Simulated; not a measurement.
# F_Br (−1) in a 54-atom cell of CsBr (Pm-3m), part 2 of 2

One charge state (−1) of a substitutional impurity in CsBr (Pm-3m), run in a cell of 54 host atoms with 1 Br taken out and 1 F put in.

Plane-wave PAW DFT, PBEsol and r2SCAN; relaxation and single points of a defect supercell at fixed charge in a uniform background.

So far: The starting structure; Relaxing the atoms, PBEsol.

### Step 3. Single point on the relaxed structure

Level of this step: plane-wave PAW DFT, PBEsol; single point of a charged defect supercell on the structure relaxed with PBEsol; PAW set soft_1.

Defect states can disperse in a cell of this size, so the energy is taken again at a 2×2×2 shifted mesh, on the relaxed structure. This run also reports how far each state near the gap is spread, and the spin density at the nuclei.

The sampling is now a 2×2×2 shifted mesh.

File qm1_M1.point/input.yaml:

```yaml
crystal:
  checkpoint: "../qm1_M1.relax.run"
  host: checkpoint
total_charge: -1
basis:
  ecutwfc: 420
  xc_grid: 2
hamiltonian:
  xc: pbesol
  pseudopotentials: { kind: paw, paw: { folder: soft_1 }, xc_functional: pbe }
kpoints:
  mp_grid: { grid: [2, 2, 2], shift: [0.5, 0.5, 0.5] }
magnetization:
  spin_polarized: true
  initial_magnetization: 1
  spin_locking: { lock_magnetization: hard }
scf:
  occupations: { method: fermi_dirac, width: 0.01 }
  max_iter: 100
output:
  forces: true
  eigenvalues: true
  charged_corrections:
    epsilon: 2.98
    static_epsilon: 12.13
    defect_position: [0.5, 0.5, 0.5]
  eigenstates: { localisation: true }
  populations: true
  efg: {}
  band_densities: [{ bands: [v1, v1] }, { bands: [c1, c1] }]
  write_density: true
  write_potential: true
  volumetric_format: npy
checkpoint:
  read: "../qm1_M1.relax.run"
  write: "../qm1_M1.point.run"
  compress: false
  write_wavefunctions: false
  write_every: 100000
```

Command:

```sh
$ dft run input.yaml --threads 4 --pin off --max-ram 15073MiB --backend cpu --events-out ev --progress --plain --runs-dir out
```

Numbers of over 12 decimals in the logs are rounded to 6 here.

The program printed:

```text
[...]
crystal.checkpoint: the structure is that of <dir>, a `relax` run, at its step 18: its result, under pbesol at a charge of -1 e; 54 atoms read, 0 with a starting moment; crystal.structure_sha256 for this input is
Cs: output.efg is read without spin–orbit coupling, which moves field gradients at and beside such atoms by some per cent and up to a factor of two; PAW files take it under magnetization.noncollinear and magnetization.spin_orbit
[...]
Crystal: 54 atoms, lattice volume = 2061.928 Å³
Basis set: ecut = 420 eV, 40339 PW (Γ), exchange–correlation on 180×180×180 points (8 copies of the dense FFT grid, shifted against one another)
Bands: 271, of which v1, the nominal top of the filled ones, is band 217 counted from 1 (216 counted from 0)
Symmetry: 1 space group operations
[...]
k-points: 4 of 8 (time reversal used)
[...]
Stability of the state it starts from, as read at its close in the collinear treatment: not read negative (Ritz values of 1 − χ₀K, real part plus size of imaginary part, from 1.1 to 1.4, by its mixing steps under no symmetry); [...]
Starting moments: Σ|m| = 1 μB on 54 of 54 sites; this step starts from the density that it was given
[...]
iter 1 solved again at ethr=2.42e-6 eV; its pass at ethr=3.10e-3 eV (dr2=1.05e-2 eV) is discarded
[...]
SCF iter   7: F=-222855.748746 eV  HF=-222855.748746 eV  |F-HF|=2.91e-10  |Δ(HF+E_count)|=   1.43e-8  Δρ=7.55e-8 (↑7.55e-8 ↓7.50e-8)  dr2=5.02e-10  dr2_m=4.05e-11  M=1.000 μB ∫|m|=1.024 μB  ethr=2.59e-12  ⟨swp⟩=8.4  Hψ=11600  notcnv=0
SCF 1 converged in 7 iterations: F = -222855.748746 eV  dr2 = 5.02e-10
[...]
SCF converged after 7 iterations
[...]
Magnetization: 1.0000 μB (217.0000 up, 216.0000 down)
Absolute magnetization: 1.0246 μB (∫|ρ↑−ρ↓|, with the PAW one-centre terms)
[...]
Per-site moments (μB) at R_I (Å): [(0.00407847, 1.506393), (0.00204258, 1.506581), (0.00224831, 1.513916), [... 51 left out ...]
Free energy (F): -222855.748746 eV
[...]
Internal energy: -222855.748746 eV  (E = F + TS)
E sigma→0 (E₀):  -222855.748746 eV
Fermi energy:    7.927649 (↑ 8.019769, ↓ 5.780508) eV
[...]
--- Forces (eV/Å), atoms counted from 1 ---
  atom   1  Cs    -0.00209844    -0.00198297     0.00070103
  atom   2  Br    -0.00002084     0.00001418    -0.00115163
  [... 24 atoms left out ...]
  atom  27  Cs     0.00373170    -0.00186824     0.00541644
  atom  28  F      0.00765851     0.00894823     0.00510477
  atom  29  Cs    -0.00071574    -0.00173588    -0.00507438
  atom  30  Br     0.00276449     0.00280010    -0.00137807
  [... 2 atoms left out ...]
  atom  33  Cs     0.00679830    -0.00409246    -0.00001002
  [... 1 atom left out ...]
  atom  35  Cs     0.00132163     0.00221519     0.00410326
  [... 9 atoms left out ...]
  atom  45  Cs    -0.00774866    -0.00228771    -0.00052139
  [... 1 atom left out ...]
  atom  47  Cs     0.00084274     0.00076994     0.00336094
  [... 3 atoms left out ...]
  atom  51  Cs    -0.00611005     0.00139629    -0.00560020
  [... 1 atom left out ...]
  atom  53  Cs    -0.00717397    -0.00605869    -0.00197887
  [... 1 atom left out ...]
  max |Σ_I F_I| component: 3.34e-6 eV/Å
--- PAW observables at the nuclei: V_zz in 10²¹ V/m², potentials from the cell's mean, atoms counted from 1 ---
  [... 52 lines on atoms farther from the defect left out ...]
  atom  27  Cs V_zz =    -6.778893   η = 0.0728   by run symmetry: allowed
            electrostatic potential = -9374.924890 V   contact ρ = 2042338.343416 e/Å³   contact ρ_s (e/Å³): all electrons +1.319778, valence +1.300049
  atom  28  F  V_zz =    -2.010628   η = 0.0242   by run symmetry: allowed
[...]
atom  29  Cs V_zz =    +2.013033   η = 0.4616   by run symmetry: allowed
[...]
atom  30  Br V_zz =    -2.206283   η = 0.0143   by run symmetry: allowed
[...]
atom  33  Cs V_zz =    -6.500473   η = 0.0785   by run symmetry: allowed
[...]
atom  35  Cs V_zz =    +1.995550   η = 0.4432   by run symmetry: allowed
[...]
atom  45  Cs V_zz =    -6.462816   η = 0.0765   by run symmetry: allowed
[...]
atom  47  Cs V_zz =    +1.977090   η = 0.4559   by run symmetry: allowed
[...]
atom  51  Cs V_zz =    -6.256943   η = 0.0670   by run symmetry: allowed
[...]
atom  53  Cs V_zz =    +1.853737   η = 0.4709   by run symmetry: allowed
[...]
--- Charged-cell corrections in eV (Makov–Payne, q = -1.000 e, ε = 2.980 of the electrons, 12.130 with the ions) ---
[...]
E_corr1          = +0.538583  (monopole, q²α_M/2εL)
  F Makov-Payne    = n/a  (the rows are of the electrons' constant alone; dft place-levels tells what screens the charge)
[...]
--- Band table (eV; the first three rows and the last of 8) ---
[...]
[... further k-points left out ...]
--- Löwdin populations: 54 sites ---
  site symbol       q [e]    m [muB]
     0     Cs      8.2633     0.0142
     1     Br      7.6718     0.0024
  [... 24 atoms left out ...]
    26     Cs      8.2459     0.0314
    27      F      7.7897     0.0082
    28     Cs      8.3136     0.0918
    29     Br      7.6757     0.0137
  [... 2 atoms left out ...]
    32     Cs      8.2470     0.0325
  [... 1 atom left out ...]
    34     Cs      8.3162     0.0947
  [... 9 atoms left out ...]
    44     Cs      8.2473     0.0330
  [... 1 atom left out ...]
    46     Cs      8.3164     0.0949
  [... 3 atoms left out ...]
    50     Cs      8.2492     0.0357
  [... 1 atom left out ...]
    52     Cs      8.3166     0.0949
  [... 1 atom left out ...]
  spilling = 0.006028 (of n_electrons = 433.000000)
--- Band densities, each state counted as filled ---
  window                                       electrons  max residual (eV)  cut levels
  bands: [v1, v1]                    1.000000 + 1.000000             4.1e-4           0
  bands: [c1, c1]                    1.000000 + 1.000000             2.6e-4           0
```

Wall time 8.8 min (4 threads of Arm Neoverse V1, shared host); peak memory 10 GiB; 32 min of CPU time.

Under PBEsol at a 2×2×2 shifted mesh the largest force component on this structure is 0.01 eV/Å.

From eigenstates.tsv, first k-point; energies on the run's zero. The participation number counts the atoms that a state is spread over, of 54; bands count from 0.

```
spin  band  energy (eV)  occupation  participation  largest share on  share
down   210        3.041        1.00           17.4              Br50   0.11
down   211        3.055        1.00           15.5              Br26   0.16
down   212        3.057        1.00           23.3              Br26   0.10
down   213        3.082        1.00            9.2              Br26   0.28
down   214        3.094        1.00           11.0              Br26   0.25
down   215        3.504        1.00            2.8              Br26   0.52
down   216        8.057        0.00           48.9              Cs53   0.04
down   217        8.271        0.00           44.0               Cs7   0.03
down   218        8.286        0.00           43.3               Cs5   0.04
down   219        8.574        0.00           37.7              Cs43   0.04
down   220        8.588        0.00           41.1              Cs35   0.05
  up   211        3.052        1.00           15.7              Br26   0.16
  up   212        3.055        1.00           23.5              Br26   0.09
  up   213        3.079        1.00            9.0              Br26   0.28
  up   214        3.092        1.00           10.8              Br26   0.25
  up   215        3.483        1.00            2.7              Br26   0.53
  up   216        7.797        1.00           16.8               F28   0.14
  up   217        8.244        0.00           43.8              Cs53   0.03
  up   218        8.257        0.00           45.9               Cs1   0.03
  up   219        8.320        0.00           42.0               F28   0.06
  up   220        8.546        0.00           38.7              Cs35   0.04
  up   221        8.567        0.00           43.4               Cs3   0.04
```

Under PBEsol at the first k-point of a 2×2×2 shifted mesh, the highest filled state is spin up, spread over 17 of 54 atoms, and the lowest empty one, 0.26 eV above it, is spin down, spread over 49 of 54 atoms.

Löwdin populations of the atoms near the centre, and their excess over far atoms of the same element, which can also hold differences between inequivalent host sites (the log counts sites from 0):

```csv
atom,distance from the centre (Å),electrons,excess
F28,1.47,7.790,-
Cs51,3.42,8.249,-0.007
Cs45,3.44,8.247,-0.009
Cs33,3.46,8.247,-0.009
Cs27,3.47,8.246,-0.010
Cs47,3.72,8.316,0.061
Cs35,3.72,8.316,0.060
Cs29,3.72,8.314,0.058
```

The atoms' spheres hold 0.25 of the 1 μB, none over 0.03 μB.

Isotropic hyperfine couplings from the contact spin densities (Fermi contact term with core polarisation, no dipolar part), the largest:

```
atom  isotope  distance from the centre (Å)  contact spin density (e/Å³)  A (MHz)
Cs53    133Cs                          3.74                         4.39    384.1
Cs47    133Cs                          3.72                         4.35    380.2
Cs35    133Cs                          3.72                         4.33    379.2
Cs29    133Cs                          3.72                         4.21    368.2
Br30     79Br                          4.22                         1.19    198.9
 F28      19F                          1.47                        0.312    194.8
Br46     79Br                          4.24                        0.791    131.6
Br34     79Br                          4.25                        0.786    130.9
Cs51    133Cs                          3.42                         1.47    128.6
Br22     79Br                          4.25                        0.759    126.4
```

Spin density in the ac plane at fractional y = 0.500, through the centre, with atoms of Br and F within 0.45 Å of it.

Values in units of 1e-2 e/Å³, 13 rows by 16 columns, each cell a mean:
```
0.0 0.0 0.0 0.0 0.0 0.0 0.1 0.1 0.1 0.1 0.0 0.0 0.0 0.0 0.0 0.0
0.0 0.0 0.0 0.0 0.0 0.0 0.0 0.0 0.0 0.0 0.0 0.0 0.0 0.0 0.0 0.0
0.0 0.0 0.0 0.0 0.0 0.0 0.0 0.3 0.3 0.0 0.0 0.0 0.0 0.1 0.0 0.0
0.0 0.0 0.0 0.0 0.0 0.1 0.2 0.3 0.3 0.2 0.1 0.0 0.0 0.0 0.0 0.0
0.0 0.0 0.0 0.0 0.1 0.5 1.0 1.4 1.4 1.2 0.6 0.2 0.0 0.0 0.0 0.0
0.1 0.0 0.1 0.0 0.2 0.7 1.3 1.6 1.6 1.5 0.9 0.3 0.0 0.1 0.0 0.1
0.1 0.0 0.0 0.1 0.1 0.5 0.7 0.5 0.5 0.7 0.6 0.2 0.1 0.1 0.0 0.1
0.1 0.0 0.0 0.0 0.0 0.1 0.1 0.9 1.6 0.1 0.2 0.1 0.0 0.0 0.0 0.1
0.0 0.0 0.0 0.0 0.0 0.0 0.0 0.2 0.3 0.0 0.0 0.0 0.0 0.0 0.0 0.0
0.0 0.0 0.0 0.0 0.0 0.0 0.0 0.0 0.0 0.0 0.0 0.0 0.0 0.0 0.0 0.0
0.0 0.0 0.0 0.0 0.0 0.0 0.0 0.0 0.1 0.0 0.0 0.0 0.0 0.0 0.0 0.0
0.0 0.0 0.0 0.0 0.0 0.0 0.0 0.0 0.1 0.0 0.0 0.0 0.0 0.0 0.0 0.0
0.0 0.0 0.0 0.0 0.0 0.0 0.0 0.0 0.0 0.0 0.0 0.0 0.0 0.0 0.0 0.0
```
Columns run along a (12.7 Å), rows up along c (12.7 Å). Atoms in or near the plane, at fractional coordinates: Br at (0.16, 0.17), Br at (0.17, 0.50), Br at (0.16, 0.84), Br at (0.50, 0.14), F at (0.50, 0.38), Br at (0.50, 0.83), Br at (0.83, 0.17), Br at (0.83, 0.50), Br at (0.83, 0.84).

Electrostatic potential energy in the ac plane at fractional y = 0.500, through the centre, with atoms of Br and F within 0.45 Å of it. With pseudopotentials it is smooth inside the atoms' cores, unlike the true potential.

Ten even steps from '0' (-56 eV) to '9' (10 eV), each cell a mean:
```
999999999999999999999999999999999999
999999999999999999999999999999999999
999964358999999975468999999974358999
999720016999999730015999999830005899
999841027999999840026999999851026999
999987789999999986679999999987789999
999999999999999999999999999999999999
999999999999999999999999999999999999
999999999999999999999999999999999999
999999899999999999999999999999899999
999963358999999999999999999964358999
999720005999999999999999999830005899
999841027999999999999999999841027999
999987789999999996689999999987789999
999999999999999962249999999999999999
999999999999999985579999999999999999
999999999999999999999999999999999999
999999999999999999999999999999999999
999964358999999998889999999974358999
999720015999999862147999999830005999
999841026999999720005999999841026999
999987789999999852147999999987789999
999999999999999998889999999999999999
999999999999999999999999999999999999
```
Columns run along a (12.7 Å; values clipped at the 3rd and 97th percentile), rows up along c (12.7 Å). Atoms in or near the plane, at fractional coordinates: Br at (0.16, 0.17), Br at (0.17, 0.50), Br at (0.16, 0.84), Br at (0.50, 0.14), F at (0.50, 0.38), Br at (0.50, 0.83), Br at (0.83, 0.17), Br at (0.83, 0.50), Br at (0.83, 0.84).

Valence density in the ac plane at fractional y = 0.500, through the centre, with atoms of Br and F within 0.45 Å of it. It is the smooth field of the valence electrons, not physical close to the nuclei.

Ten steps, logarithmic in the rise over the least value, from '0' (0 e/Å³) to '9' (11 e/Å³), each cell a mean:
```
000000000000000000000000000000000000
000122321000000122221000000122321100
001344543200001244443200001244543210
012453144210002453244310002353144310
002354454210002354354210001344454210
001234432100001234443100001234432100
000011110000000011111000000011111000
000000000000000000000000000000000000
000000000000000000000000000000000000
000123321100000000000000000123321100
001344443210000000000000001344443210
002453144310000000000000002453144310
001344454210000011210000001344454210
001234432100000146752100001234432100
000011111000001369974100000011111000
000000000000000247753100000000000000
000000000000000012221000000000000000
000122221000000001110000000122221100
001344443210000123332100001344443210
002453244210001344444210002453144310
002354454210002453044310001344454210
001234432100001345454210001234432100
000011111000001123332100000011111000
000000000000000011110000000000000000
```
Columns run along a (12.7 Å), rows up along c (12.7 Å). Atoms in or near the plane, at fractional coordinates: Br at (0.16, 0.17), Br at (0.17, 0.50), Br at (0.16, 0.84), Br at (0.50, 0.14), F at (0.50, 0.38), Br at (0.50, 0.83), Br at (0.83, 0.17), Br at (0.83, 0.50), Br at (0.83, 0.84).

### Step 4. Single point, r2SCAN

r2SCAN on the same structure is run to see how far the result rests on the functional, though not on the errors that semilocal functionals share; the sampling changes too, to one point at (¼, ¼, ¼), so differences hold both changes.

The sampling is now one point at (¼, ¼, ¼).

File qm1_M1.r2scan/input.yaml:

```yaml
crystal:
  checkpoint: "../qm1_M1.relax.run"
  host: checkpoint
total_charge: -1
basis:
  ecutwfc: 500
  xc_grid: 2
hamiltonian:
  xc: r2scan
  pseudopotentials: { kind: paw, paw: { folder: soft_1 } }
kpoints:
  mp_grid: { grid: [1, 1, 1], shift: [0.25, 0.25, 0.25] }
magnetization:
  spin_polarized: true
  initial_magnetization: 1
  spin_locking: { lock_magnetization: hard }
scf:
  occupations: { method: fermi_dirac, width: 0.01 }
  max_iter: 100
output:
  forces: true
  eigenvalues: true
  charged_corrections:
    epsilon: 2.98
    static_epsilon: 12.13
    defect_position: [0.5, 0.5, 0.5]
checkpoint:
  write: "../qm1_M1.r2scan.run"
  compress: false
  write_wavefunctions: false
  write_every: 100000
```

The program printed:

```text
[...]
Warning: This run holds its total moment fixed (magnetization.spin_locking.lock_magnetization: hard) and mixes its density by anderson or broyden (scf.mixing.algorithm, typed or taken by auto). [...]
[...]
Crystal: 54 atoms, lattice volume = 2061.928 Å³
Basis set: ecut = 500 eV, 52299 PW (Γ), exchange–correlation on 192×192×192 points (8 copies of the dense FFT grid, shifted against one another)
Bands: 271, of which v1, the nominal top of the filled ones, is band 217 counted from 1 (216 counted from 0)
Symmetry: 1 space group operations
[...]
k-points: 1
[...]
Starting moments: Σ|m| = 1 μB on 54 of 54 sites
[...]
atom   1  Cs    -0.00110395    -0.00174908    -0.00311136
  atom   2  Br     0.00510098     0.00490134     0.00915504
  [... 24 atoms left out ...]
  atom  27  Cs     0.00475187    -0.00302606     0.05314016
  atom  28  F      0.00043817     0.00337743    -0.14133103
  atom  29  Cs     0.06878847     0.06730913    -0.04217014
  atom  30  Br     0.00146432     0.00154210     0.13566241
  [... 2 atoms left out ...]
  atom  33  Cs     0.01219290    -0.00170180     0.05219477
  [... 1 atom left out ...]
  atom  35  Cs     0.06940451    -0.06445850    -0.03745339
  [... 9 atoms left out ...]
  atom  45  Cs    -0.00579095     0.00058503     0.05208933
  [... 1 atom left out ...]
  atom  47  Cs    -0.06553779     0.06843751    -0.03828808
  [... 3 atoms left out ...]
  atom  51  Cs    -0.00660853     0.00213082     0.04937696
  [... 1 atom left out ...]
  atom  53  Cs    -0.07168541    -0.07071586    -0.04312410
  [... 1 atom left out ...]
  max |Σ_I F_I| component: 3.76e-2 eV/Å
[...]
E_corr1          = +0.538583  (monopole, q²α_M/2εL)
[...]
--- Band table (eV) ---
[...]
[key lines of the parts left out:]
SCF converged after 16 iterations
Magnetization: 1.0000 μB (217.0000 up, 216.0000 down)
Free energy (F): -227046.807809 eV
Fermi energy:    8.401803 (↑ 8.403779, ↓ 5.994504) eV
```

It took 4.2 min on 4 threads; peak memory 7.2 GiB.

Under r2SCAN at one point at (¼, ¼, ¼) the largest force component on this structure is 0.14 eV/Å, so it isn't at rest in these settings. Filled and empty levels lie 0.40 eV apart, against 0.26 eV under PBEsol at the same k-points.

The atoms' spheres hold 0.25 of the 1 μB, none over 0.04 μB.

From the caveats of place-levels on the PBEsol run of this state at a 2×2×2 shifted mesh, each cut to its opening words:

- charge −1 (1 μB): it parts from the run at its places by a charge that spreads by about 2.3 Å along one vector (2.2 Å or more is wide), by its potential at epsilon 2.98, taken [...]
- charge −1 (1 μB): a band-filling correction moves a carrier to the host's band edge, which changes its energy by -0.287 eV
- charge −1 (1 μB): its displacements don't fall off away from the defect: farther atoms stand 0.017 Å off the host's places

### Step 5. Summary of results

| Item | Value |
| --- | --- |
| charge | −1 |
| total moment | 1.00 μB, locked in the input |
| energy gained in the first finished relaxation of this state as set up | 0.50 eV, from the randomly displaced start |
| largest displacement from the ideal sites (PBEsol) | 1.47 Å |
| neighbours of F28 (PBEsol) | Cs 2.81, Cs 2.83, Cs 2.83, Cs 2.83, Br 3.15, Br 4.49, Br 4.50, Br 4.53, Br 4.54 Å |
| move of F28 off its site | 1.47 Å |
| highest filled state at the first k-point | spin up, spread over 17 of 54 atoms |
| lowest empty state at the first k-point | 0.26 eV above it, spin down, spread over 49 of 54 atoms |

At charge −1 the cell relaxes by 0.50 eV from its start (a figure that depends in part on that start) in its first finished relaxation; after the last one (PBEsol) atoms stand up to 1.47 Å from the ideal sites; at the first k-point the highest filled state is spread over 17 of 54 atoms and the lowest empty one lies 0.26 eV above it. place-levels (PBEsol) holds charge −1 at 1 μB, and puts (0/−1) at 4.55 eV (with band filling) above the valence top, with a gap of 4.45 eV. The energy fell by 0.497 eV from the randomly displaced start; against the sites as typed, F28 ends farthest off, by 1.47 Å, once the mean shift is taken out. F28 ends 1.47 Å from where it was put, so the defect's name tells the start alone. Against a neutral run at the same places, place-levels reads the difference in charge as wide (2.30 Å where it is widest against the cell, wide from 2.20 Å); the carrier so read can be that of either run. Under PBEsol at a 2×2×2 shifted mesh, the place-levels run that reads this state adds a band-filling term of -0.29 eV, which it does where it finds carriers beyond a band edge of the host. Under PBEsol the spin or a carrier reads as spread out; as far as it is, those hyperfine couplings shrink as the cell grows and aren't those of a centre alone. Under r2SCAN at one point at (¼, ¼, ¼), the place-levels run that reads this state adds a band-filling term of -0.03 eV, which it does where it finds carriers beyond a band edge of the host. What this leaves open: PBEsol makes the gap too small and tends to spread out bound carriers; spin–orbit coupling, which can matter with heavy atoms, is left out.

[Logs are printed without paths, hosts, clocks, repeated set-up lines and the standing remarks that a program may print on its own settings, such as how far it seeks lower states.]

[Hosts, paths, dates, database ids (printed as entryN), source tags and the programs' standing remarks are cut or masked in the printed files.]

[A defect's name tells the site on which it was built; relaxed atoms can leave that site.]

[For some hosts the program warned that the k-mesh of the response run may be too coarse for force constants and the static dielectric constant; such warnings are not shown here.]
